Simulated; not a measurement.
**N_C in C (Fd-3m), charge +1**

Wanted: the geometry of N_C at charge +1 in C (Fd-3m), and the states that it brings. We take a cell of 216 host atoms with 1 C taken out and 1 N put in.

Calculated with an electronic-structure code; plane-wave PAW DFT, PBEsol and HSE06; relaxation and single points of a defect supercell at fixed charge in a uniform background.

**1. The structure**

The cell holds 216 atoms: 215 C and 1 N. Its edges and angles: a = 10.636 Å, b = 10.636 Å, c = 10.636 Å, α = 90.0°, β = 90.0°, γ = 90.0°. It derives from C (space group Fd-3m). Nearest the centre at fractional (0.417, 0.417, 0.417): N109 at 0.00 Å, C106 at 1.54 Å, C108 at 1.54 Å, C107 at 1.54 Å, C105 at 1.54 Å, C40 at 2.51 Å, C86 at 2.51 Å, C39 at 2.51 Å. The cell carries charge +1.

Known beforehand: the electronic dielectric constant, 5.87, and the static one, 5.87, from a response run on this crystal (DFPT, PBEsol) at that run's own cell.

The cell's shortest repeat is 10.6 Å.

**2. Relaxing the atoms, PBEsol**

Each atom starts 0.05 Å or so off its site in a random direction: a symmetric start keeps its symmetry, and would miss off-centre moves and Jahn–Teller distortions. Forces are taken at one point at (¼, ¼, ¼). The cell holds 1 electron fewer than the neutral one, with a uniform background that keeps it neutral on the whole.

File qp1.relax/input.yaml:

```yaml
crystal:
  lattice:
    - [3.54539144, 0.0, 0.0]
    - [0.0, 3.54539144, 0.0]
    - [0.0, 0.0, 3.54539144]
  atoms:
    - { symbol: C, position: [0.0, 0.0, 0.0] }
    - { symbol: C, position: [0.0, 0.5, 0.5] }
    - { symbol: C, position: [0.5, 0.0, 0.5] }
    - { symbol: C, position: [0.5, 0.5, 0.0] }
    - { symbol: C, position: [0.25, 0.25, 0.25] }
    - { symbol: C, position: [0.25, 0.75, 0.75] }
    - { symbol: C, position: [0.75, 0.25, 0.75] }
    - { symbol: C, position: [0.75, 0.75, 0.25] }
  supercell: [3, 3, 3]
  defects: [{ substitution: { at: 108, symbol: "N" } }]
total_charge: 1
basis:
  ecutwfc: 420
  xc_grid: 2
hamiltonian:
  xc: pbesol
kpoints:
  mp_grid: { grid: [1, 1, 1], shift: [0.25, 0.25, 0.25] }
scf:
  occupations: { method: fixed }
  max_iter: 100
output:
  forces: true
  charged_corrections:
    epsilon: 5.87
    static_epsilon: 5.87
    defect_position: [0.416667, 0.416667, 0.416667]
relax:
  f_tol: 0.02
  max_steps: 60
  random_displacement: { amplitude: 0.05, seed: 13 }
checkpoint:
  write: "../qp1.relax.run"
  compress: false
  write_wavefunctions: true
  write_every: 100000
```

Command:

```
> dft run input.yaml --threads 10 --pin off --max-ram 65945MiB --backend cuda --events-out ev --progress --plain --runs-dir out
```

Numbers of over 12 decimals in the logs are rounded to 6 here.

The program printed:

```text
[... repeated set-up lines and file paths are left out, and long positions are rounded to six places ...]
Engine: dft, x86_64-unknown-linux-gnu
Pseudopotentials: kind: paw
Pseudopotential: C, paw, valence charge 4, recommended cutoff 420 eV (normal), C.paw
Pseudopotential: N, paw, valence charge 5, recommended cutoff 420 eV (normal), N.paw
Functional definition: PBEsol
  exchange = pbesol_x
  correlation = pbesol_c
device memory: the entry about to start is reckoned to put 6.3 GiB on a device that reports 78.6 GiB free
GPU FFT provider: cuFFT
GPU libraries: cuBLAS 13.8.2, cuFFT 12.4.0, cuSOLVER 12.3.4
Crystal: 216 atoms, lattice volume = 1203.251 Å³
Basis set: ecut = 420 eV, 23583 PW (Γ), exchange–correlation on 144×144×144 points (8 copies of the dense FFT grid, shifted against one another)
Bands: 648, of which v1, the nominal top of the filled ones, is band 432 counted from 1 (431 counted from 0)
Symmetry: 1 space group operations
k-points: 1
Non-local potential: C, projectors of the file, l = 0: 2, l = 1: 2, l = 2: 1
Non-local potential: N, projectors of the file, l = 0: 2, l = 1: 2, l = 2: 1
PAW form: soft (Blöchl's): semilocal exchange-correlation on the pseudo side does not see the compensation charge
PAW frozen core: C, regenerated for the run's functional, and the local potential with it (the file was generated under x = pbe(κ = 0.804, μ = 0.219515), c = pbe(β = 0.066725))
PAW frozen core: N, regenerated for the run's functional, and the local potential with it (the file was generated under x = pbe(κ = 0.804, μ = 0.219515), c = pbe(β = 0.066725))
PAW one-centre angular grid: C, 110 points (default); XC on 64 Gauss nodes
PAW one-centre angular grid: N, 110 points (default); XC on 64 Gauss nodes
Initial density: superposition of atomic densities (neutral atoms scaled as one to the charged cell's electrons: chi_scale 0, normalization atom), corrected by the library's trained network
Initial wavefunctions: pseudopotential atomic-orbital guess
GPU buffer pool allocated for 373248 grid points (all kernels)
GPU transforms: local potential and band sums: pruned to the plane-wave sphere, on 72×72×72
Functional: x = pbesol(κ = 0.804, μ = 0.123457), c = pbesol(β = 0.046)
SCF iter   1: F=—  HF=-53412.822854 eV  |F-HF|=—  |Δ(HF+E_count)|=         —  Δρ=6.24e-3  dr2=4.96e-1  ethr=1.77e-3  ⟨swp⟩=4.0  Hψ=2172  notcnv=0  defer=209
preconditioner: auto → Resta (q_TF=auto, 2.582 Å⁻¹)  ε∞=4.4  [insulator: Δε(μ)=4.073 eV  Ē_g=17.128 eV  n_scr=364 (ndim 8)  ℏωp=31.5 eV  f_vac=0.000  ε∞_Penn≈4.4]
SCF iter   2: F=—  HF=-53412.723742 eV  |F-HF|=—  |Δ(HF+E_count)|=   9.91e-2  Δρ=3.30e-3  dr2=1.18e-1  ethr=5.74e-5  ⟨swp⟩=2.0  Hψ=1090  notcnv=0  defer=214
SCF iter   3: F=—  HF=-53412.693326 eV  |F-HF|=—  |Δ(HF+E_count)|=   3.04e-2  Δρ=7.24e-4  dr2=5.26e-3  ethr=1.36e-5  ⟨swp⟩=3.0  Hψ=874  notcnv=0  defer=214
SCF iter   4: F=—  HF=-53412.696684 eV  |F-HF|=—  |Δ(HF+E_count)|=   3.36e-3  Δρ=2.16e-4  dr2=3.66e-4  ethr=6.09e-7  ⟨swp⟩=2.0  Hψ=1082  notcnv=0  defer=214
SCF iter   5: F=—  HF=-53412.696773 eV  |F-HF|=—  |Δ(HF+E_count)|=   8.88e-5  Δρ=6.49e-5  dr2=2.03e-5  ethr=4.23e-8  ⟨swp⟩=2.0  Hψ=871  notcnv=0  defer=214
SCF iter   6: F=-53412.696791 eV  HF=-53412.696792 eV  |F-HF|=1.28e-7  |Δ(HF+E_count)|=   1.91e-5  Δρ=1.03e-5  dr2=8.56e-7  ethr=1.16e-9  ⟨swp⟩=3.0  Hψ=1516  notcnv=0
SCF 1 converged in 6 iterations: F = -53412.696791 eV  dr2 = 8.56e-7
  greatest PAW one-centre occupation: 0.777 electrons in one spin orbital (limit 2), on the N atom at site 108 (counted from 0), in its partial waves of l = 0
relax step   1: F+E_penalty+E_count = -53412.69679146 eV  Δ(F+E_penalty+E_count) = +0.000e0 eV  max|allowed force component| = 3.481e0 eV/Å  Δτ_max = 0.0000 Å  (6 SCF iters, dr2 threshold 1.00e-5 eV, accepted)
[... the SCF cycles and remarks between the steps are left out from here to the last step ...]
relax step   2: F+E_penalty+E_count = -53422.67358530 eV  Δ(F+E_penalty+E_count) = -9.977e0 eV  max|allowed force component| = 1.756e0 eV/Å  Δτ_max = 0.0610 Å  (5 SCF iters, dr2 threshold 1.00e-4 eV, accepted)
relax step   3: F+E_penalty+E_count = -53425.11839946 eV  Δ(F+E_penalty+E_count) = -2.445e0 eV  max|allowed force component| = 3.706e-2 eV/Å  Δτ_max = 0.0416 Å  (5 SCF iters, dr2 threshold 1.00e-4 eV, accepted)
relax step   4: F+E_penalty+E_count = -53425.11840526 eV  Δ(F+E_penalty+E_count) = -5.795e-6 eV  max|allowed force component| = 3.720e-2 eV/Å  Δτ_max = 0.0000 Å  (4 SCF iters, accepted)
relax step   5: F+E_penalty+E_count = -53425.11932814 eV  Δ(F+E_penalty+E_count) = -9.229e-4 eV  max|allowed force component| = 2.980e-2 eV/Å  Δτ_max = 0.0019 Å  (5 SCF iters, accepted)
relax step   6: F+E_penalty+E_count = -53425.11944916 eV  Δ(F+E_penalty+E_count) = -1.210e-4 eV  max|allowed force component| = 2.365e-3 eV/Å  Δτ_max = 0.0015 Å  (3 SCF iters, dr2 threshold 5.70e-7 eV, accepted)
iter 1 solved again at ethr=3.96e-11 eV; its pass at ethr=3.10e-3 eV (dr2=3.42e-7 eV) is discarded
SCF iter   1: F=—  HF=-53425.116159 eV  |F-HF|=—  |Δ(HF+E_count)|=         —  Δρ=7.42e-6  dr2=3.42e-7  ethr=3.96e-11  ⟨swp⟩=1.0  Hψ=1427  notcnv=0  defer=207
SCF iter   2: F=—  HF=-53425.119449 eV  |F-HF|=—  |Δ(HF+E_count)|=   3.29e-3  Δρ=3.97e-6  dr2=1.11e-7  ethr=3.95e-11  ⟨swp⟩=2.0  Hψ=873  notcnv=0  defer=207
SCF iter   3: F=-53425.119449 eV  HF=-53425.119449 eV  |F-HF|=2.11e-9  |Δ(HF+E_count)|=   1.43e-8  Δρ=1.02e-6  dr2=7.26e-9  ethr=1.16e-11  ⟨swp⟩=3.0  Hψ=1516  notcnv=0
SCF 7 converged in 3 iterations: F = -53425.119449 eV  dr2 = 7.26e-9
relax step   7: F+E_penalty+E_count = -53425.11944921 eV  Δ(F+E_penalty+E_count) = -5.084e-8 eV  max|allowed force component| = 2.401e-3 eV/Å  Δτ_max = 0.0000 Å  (3 SCF iters, accepted)
NSCF: frozen V_eff on 1 k-points
the band table was solved once a step of the walk had ended and its energy, with any forces and stress, was formed, with the checks that follow a solve (3528 applications of the Hamiltonian). They found nothing against the state; [...]
SCF converged after 3 iterations
Free energy (F): -53425.119449 eV
Harris-Foulkes:  -53425.119449 eV  (|F-HF|=2.11e-9)
Internal energy: -53425.119449 eV  (E = F + TS)
E sigma→0 (E₀):  -53425.119449 eV
Fermi energy:    13.282872 eV
--- Per-component energies (eV) ---
  E_band       = 3871.150929
  E_kinetic    = 20006.132586
  E_local      = -13072.264670  (includes V_loc(G=0)·N_el)
  E_nonlocal   = 5802.489090
  E_hartree    = 2836.987459
  E_xc         = -10478.366320
  E_vxc        = -13050.755124  (∫ρ·V_xc dr)
  E_paw        = -20628.044539  (= ΣΔE_a)
  E_vpaw       = -1488.430275  (= ΣTr[D̂ρ^β])
  E_aug_tail   = 0.001843  (compensation charges beyond the density's cutoff)
  E_ewald      = -37896.619605
  E_core_change = 4.564708  (= ΣΔE_core)
  E_smearing   = -0.000000  (= −TS)
  E_closure    = 0.000000  (closes the sum)
  E_deformation_potential = 21.947134  (in the stress; not in F)
  Σ components = -53425.119449   (vs F -53425.119449, Δ=0.00e0)
--- Forces (eV/Å), atoms counted from 1 ---
  atom   1  C      0.00015327     0.00063183     0.00003933
  atom   2  C     -0.00006446     0.00062938    -0.00043711
  [... 13 atoms left out ...]
  atom  16  C      0.00076547     0.00039694     0.00077566
  [... 14 atoms left out ...]
  atom  31  C      0.00062997    -0.00110454     0.00240143
  [... 8 atoms left out ...]
  atom  40  C      0.00071640    -0.00166918     0.00200554
  [... 45 atoms left out ...]
  atom  86  C      0.00046155     0.00051243     0.00013105
  [... 1 atom left out ...]
  atom  88  C      0.00011583    -0.00014617     0.00173352
  [... 16 atoms left out ...]
  atom 105  C     -0.00023017    -0.00066820    -0.00191422
  atom 106  C     -0.00059897     0.00141673     0.00024563
  atom 107  C     -0.00006611     0.00046732    -0.00099978
  atom 108  C      0.00131392     0.00089418    -0.00183518
  atom 109  N     -0.00071838    -0.00041982     0.00109467
  [... 107 atoms left out ...]
  max |Σ_I F_I| component: 1.05e-5 eV/Å
--- Charged-cell corrections in eV (Makov–Payne, q = +1.000 e, ε = 5.870) ---
  F (periodic)     = -53425.119449  (uncorrected; the corrections below are reported, never added to it)
  E_corr1          = +0.327192  (monopole, q²α_M/2εL)
  F Makov-Payne    = -53424.792257  (F + E_corr1; no measured alignment; for a localised charge, not one spread in a band: unchecked)
  no potential alignment in this run, which stands beside a crystal: run the host's input off dft write-host-input, and read the two finished runs by dft place-levels (neither reads a slab, a wire or a sheet, whose cell leaves a vacuum)
--- Band table (eV) ---
  k-point 0: bands = ["-8.8134", "-7.7820", "-7.4110", "-7.4110", [... 640 left out ...] "24.0624", "24.0734", "24.1323", "24.1324"]
--- Relaxed structure (7 steps of the walk, 7 accepted, 0 SCFs on fresh bases) ---
  F+E_penalty+E_count = -53425.11944921 eV   max|allowed force component| = 2.401e-3 eV/Å
  atoms:
    - { symbol: C, position: [9.03227106086861e-6, -2.419567148940335e-5, 6.813300097239147e-5] }
    - { symbol: C, position: [2.0987717917018976e-6, 0.166617, 0.166710] }
    [... 13 atoms left out ...]
    - { symbol: C, position: [0.250195, 0.250164, 0.417389] }
    [... 14 atoms left out ...]
    - { symbol: C, position: [0.250195, 0.417300, 0.250252] }
    [... 8 atoms left out ...]
    - { symbol: C, position: [0.250210, 0.583188, 0.416145] }
    [... 45 atoms left out ...]
    - { symbol: C, position: [0.416089, 0.250178, 0.583278] }
    [... 1 atom left out ...]
    - { symbol: C, position: [0.583218, 0.250179, 0.416146] }
    [... 16 atoms left out ...]
    - { symbol: C, position: [0.332728, 0.332698, 0.332790] }
    - { symbol: C, position: [0.332776, 0.500616, 0.500708] }
    - { symbol: C, position: [0.500652, 0.332741, 0.500712] }
    - { symbol: C, position: [0.500647, 0.500616, 0.332837] }
    - { symbol: N, position: [0.416695, 0.416662, 0.416751] }
    [... 107 atoms left out ...]
```

Wall time 10 s (1 × NVIDIA H100 80GB HBM3 with 10 threads of AMD EPYC 7R13 (Zen 3), shared host); peak memory 2 GiB; 28 s of CPU time.

The steps of the relaxation:

```
step  energy less that of the first step (eV)  largest force component (eV/Å)
   1                                   0.0000                          3.4810
   2                                  -9.9768                          1.7558
   3                                 -12.4216                          0.0371
   4                                 -12.4216                          0.0372
   5                                 -12.4225                          0.0298
   6                                 -12.4227                          0.0024
   7                                 -12.4227                          0.0024
```

The atoms that moved most (Å, from the sites as typed, ahead of the random displacement):

```
atom      dx      dy      dz  length
C105  -0.007  -0.007  -0.007   0.012
C107   0.007  -0.006   0.007   0.011
C106  -0.006   0.006   0.006   0.011
C108   0.006   0.006  -0.006   0.011
C111  -0.002   0.007  -0.002   0.007
C110   0.007  -0.001  -0.002   0.007
C112  -0.002  -0.002   0.007   0.007
 C31   0.002   0.007   0.002   0.007
```

The largest force component ends at 0.0024 eV/Å, within the tolerance of 0.02 eV/Å. The energy fell by 12.42 eV, counted from the randomly displaced start.

Neighbours of N109 at the end:

```
atom  distance (Å)
C108         1.546
C106         1.546
C107         1.546
C105         1.547
 C78         2.504
 C16         2.504
 C31         2.504
C103         2.505
 C88         2.505
C102         2.505
 C39         2.505
 C86         2.505
 C40         2.505
C112         2.505
C111         2.505
C110         2.505
```

**3. Levels and charges at this geometry**

The relaxed structure is kept and the sampling changed to a 2×2×2 shifted mesh. This run also reports how far each state near the gap is spread.

The sampling is now a 2×2×2 shifted mesh.

File qp1.semi/input.yaml:

```yaml
crystal:
  checkpoint: "../qp1.relax.run"
  host: checkpoint
total_charge: 1
basis:
  ecutwfc: 420
  xc_grid: 2
hamiltonian:
  xc: pbesol
kpoints:
  mp_grid: { grid: [2, 2, 2], shift: [0.5, 0.5, 0.5] }
scf:
  occupations: { method: fixed }
  max_iter: 100
output:
  forces: true
  charged_corrections:
    epsilon: 5.87
    static_epsilon: 5.87
    defect_position: [0.416667, 0.416667, 0.416667]
  eigenvalues: true
  eigenstates: { localisation: true }
  populations: true
checkpoint:
  read: "../qp1.relax.run"
  write: "../qp1.semi.run"
  compress: false
  write_wavefunctions: false
  write_every: 100000
```

The program printed:

```text
[...]
Warning: the atoms were moved onto the symmetric positions of the space group found under crystal.symmetry.tolerance 1.0e-5 (fractional; [...]
Warning: checkpoint.read: the run can stay near the saved state's solution: 67 site(s) moved relative to the saved geometry (max |Δs| = 3.411e-6 fractional); [...]
crystal.checkpoint: the structure is that of <dir>, a `relax` run, at its step 7: its result, under pbesol at a charge of 1 e; 216 atoms read, 0 with a starting moment; crystal.structure_sha256 for this input is
[...]
GPU FFT provider: cuFFT
GPU libraries: cuBLAS 13.8.2, cuFFT 12.4.0, cuSOLVER 12.3.4
Crystal: 216 atoms, lattice volume = 1203.251 Å³
Basis set: ecut = 420 eV, 23583 PW (Γ), exchange–correlation on 144×144×144 points (8 copies of the dense FFT grid, shifted against one another)
Bands: 648, of which v1, the nominal top of the filled ones, is band 432 counted from 1 (431 counted from 0)
Symmetry: 6 space group operations
[...]
k-points: 2 of 8 (time reversal used)
[...]
GPU buffer pool allocated for 373248 grid points (all kernels)
[...]
SCF iter   5: F=-53425.119110 eV  HF=-53425.119110 eV  |F-HF|=1.01e-9  |Δ(HF+E_count)|=   1.40e-8  Δρ=6.10e-7  dr2=3.38e-9  ethr=1.16e-11  ⟨swp⟩=3.0  Hψ=3032  notcnv=0
SCF 1 converged in 5 iterations: F = -53425.119110 eV  dr2 = 3.38e-9
[...]
SCF converged after 5 iterations
Free energy (F): -53425.119110 eV
[...]
Internal energy: -53425.119110 eV  (E = F + TS)
E sigma→0 (E₀):  -53425.119110 eV
Fermi energy:    13.290135 eV
[...]
--- Forces (eV/Å), atoms counted from 1 ---
  atom   1  C      0.00817129     0.00817129     0.00817129
  atom   2  C      0.00771724     0.00838321     0.00838321
  [... 13 atoms left out ...]
  atom  16  C     -0.00618184    -0.00618184    -0.00816118
  [... 14 atoms left out ...]
  atom  31  C     -0.00618184    -0.00816118    -0.00618184
  [... 46 atoms left out ...]
  atom  78  C     -0.00816118    -0.00618184    -0.00618184
  [... 23 atoms left out ...]
  atom 102  C     -0.00643459    -0.00727699    -0.00535697
  atom 103  C     -0.00727699    -0.00643459    -0.00535697
  [... 1 atom left out ...]
  atom 105  C      0.00686912     0.00686912     0.00686912
  atom 106  C     -0.00357331     0.00287279     0.00287279
  atom 107  C      0.00287279    -0.00357331     0.00287279
  atom 108  C      0.00287279     0.00287279    -0.00357331
  atom 109  N      0.00418893     0.00418893     0.00418893
  [... 107 atoms left out ...]
  max |Σ_I F_I| component: 6.31e-6 eV/Å
--- Charged-cell corrections in eV (Makov–Payne, q = +1.000 e, ε = 5.870) ---
[...]
E_corr1          = +0.327192  (monopole, q²α_M/2εL)
[...]
--- Band table (eV) ---
[...]
--- Löwdin populations: 216 sites ---
  site symbol       q [e]
     0      C      3.9837
     1      C      3.9835
  [... 13 atoms left out ...]
    15      C      3.9892
  [... 14 atoms left out ...]
    30      C      3.9892
  [... 46 atoms left out ...]
    77      C      3.9892
  [... 23 atoms left out ...]
   101      C      3.9892
   102      C      3.9892
  [... 1 atom left out ...]
   104      C      3.8977
   105      C      3.8978
   106      C      3.8978
   107      C      3.8978
   108      N      4.9415
  [... 107 atoms left out ...]
  spilling = 0.003223 (of n_electrons = 864.000000)
```

The job ended after 5.6 s (1 × NVIDIA H100 80GB HBM3 with 10 threads; peak memory 2.2 GiB; 28 s of CPU time).

Under PBEsol at a 2×2×2 shifted mesh the largest force component on this structure is 0.01 eV/Å.

States next to the filling edge at the first k-point, on the run's own zero (eigenstates.tsv). The participation number counts the atoms that a state is spread over, of 216; bands count from 0.

```
spin  band  energy (eV)  occupation  participation  largest share on  share
both   426       12.654        2.00          182.8               C51   0.01
both   427       12.729        2.00          174.2              C166   0.01
both   428       12.729        2.00          174.2              C198   0.01
both   429       12.745        2.00          183.9               C41   0.01
both   430       13.283        2.00          211.5              C213   0.01
both   431       13.283        2.00          211.5              C213   0.01
both   432       17.469        0.00           30.5              N109   0.11
both   433       18.049        0.00          107.9              N109   0.05
both   434       18.049        0.00          107.9              N109   0.05
both   435       18.082        0.00           88.2              C105   0.06
both   436       18.223        0.00          163.3              C108   0.02
```

Under PBEsol at the first k-point of a 2×2×2 shifted mesh, the highest filled state is spread over 212 of 216 atoms, and the lowest empty one, 4.19 eV above it, is spread over 31 of 216 atoms.

Löwdin populations of the atoms near the centre, and their excess over far atoms of the same element, which can also hold differences between inequivalent host sites (the log counts sites from 0):

```
atom  distance from the centre (Å)  electrons  excess
N109                          0.00      4.941       -
C108                          1.55      3.898  -0.086
C105                          1.55      3.898  -0.086
C106                          1.55      3.898  -0.086
C107                          1.55      3.898  -0.086
 C31                          2.50      3.989   0.005
 C78                          2.50      3.989   0.005
C102                          2.50      3.989   0.005
```

[end of part 1 of 2]

[Logs are printed without paths, hosts, clocks, repeated set-up lines and the standing remarks that a program may print on its own settings, such as how far it seeks lower states.]

[Hosts, paths, dates, database ids (printed as entryN), source tags and the programs' standing remarks are cut or masked in the printed files.]

[A defect's name tells the site on which it was built; relaxed atoms can leave that site.]

[For some hosts the program warned that the k-mesh of the response run may be too coarse for force constants and the static dielectric constant; such warnings are not shown here.]
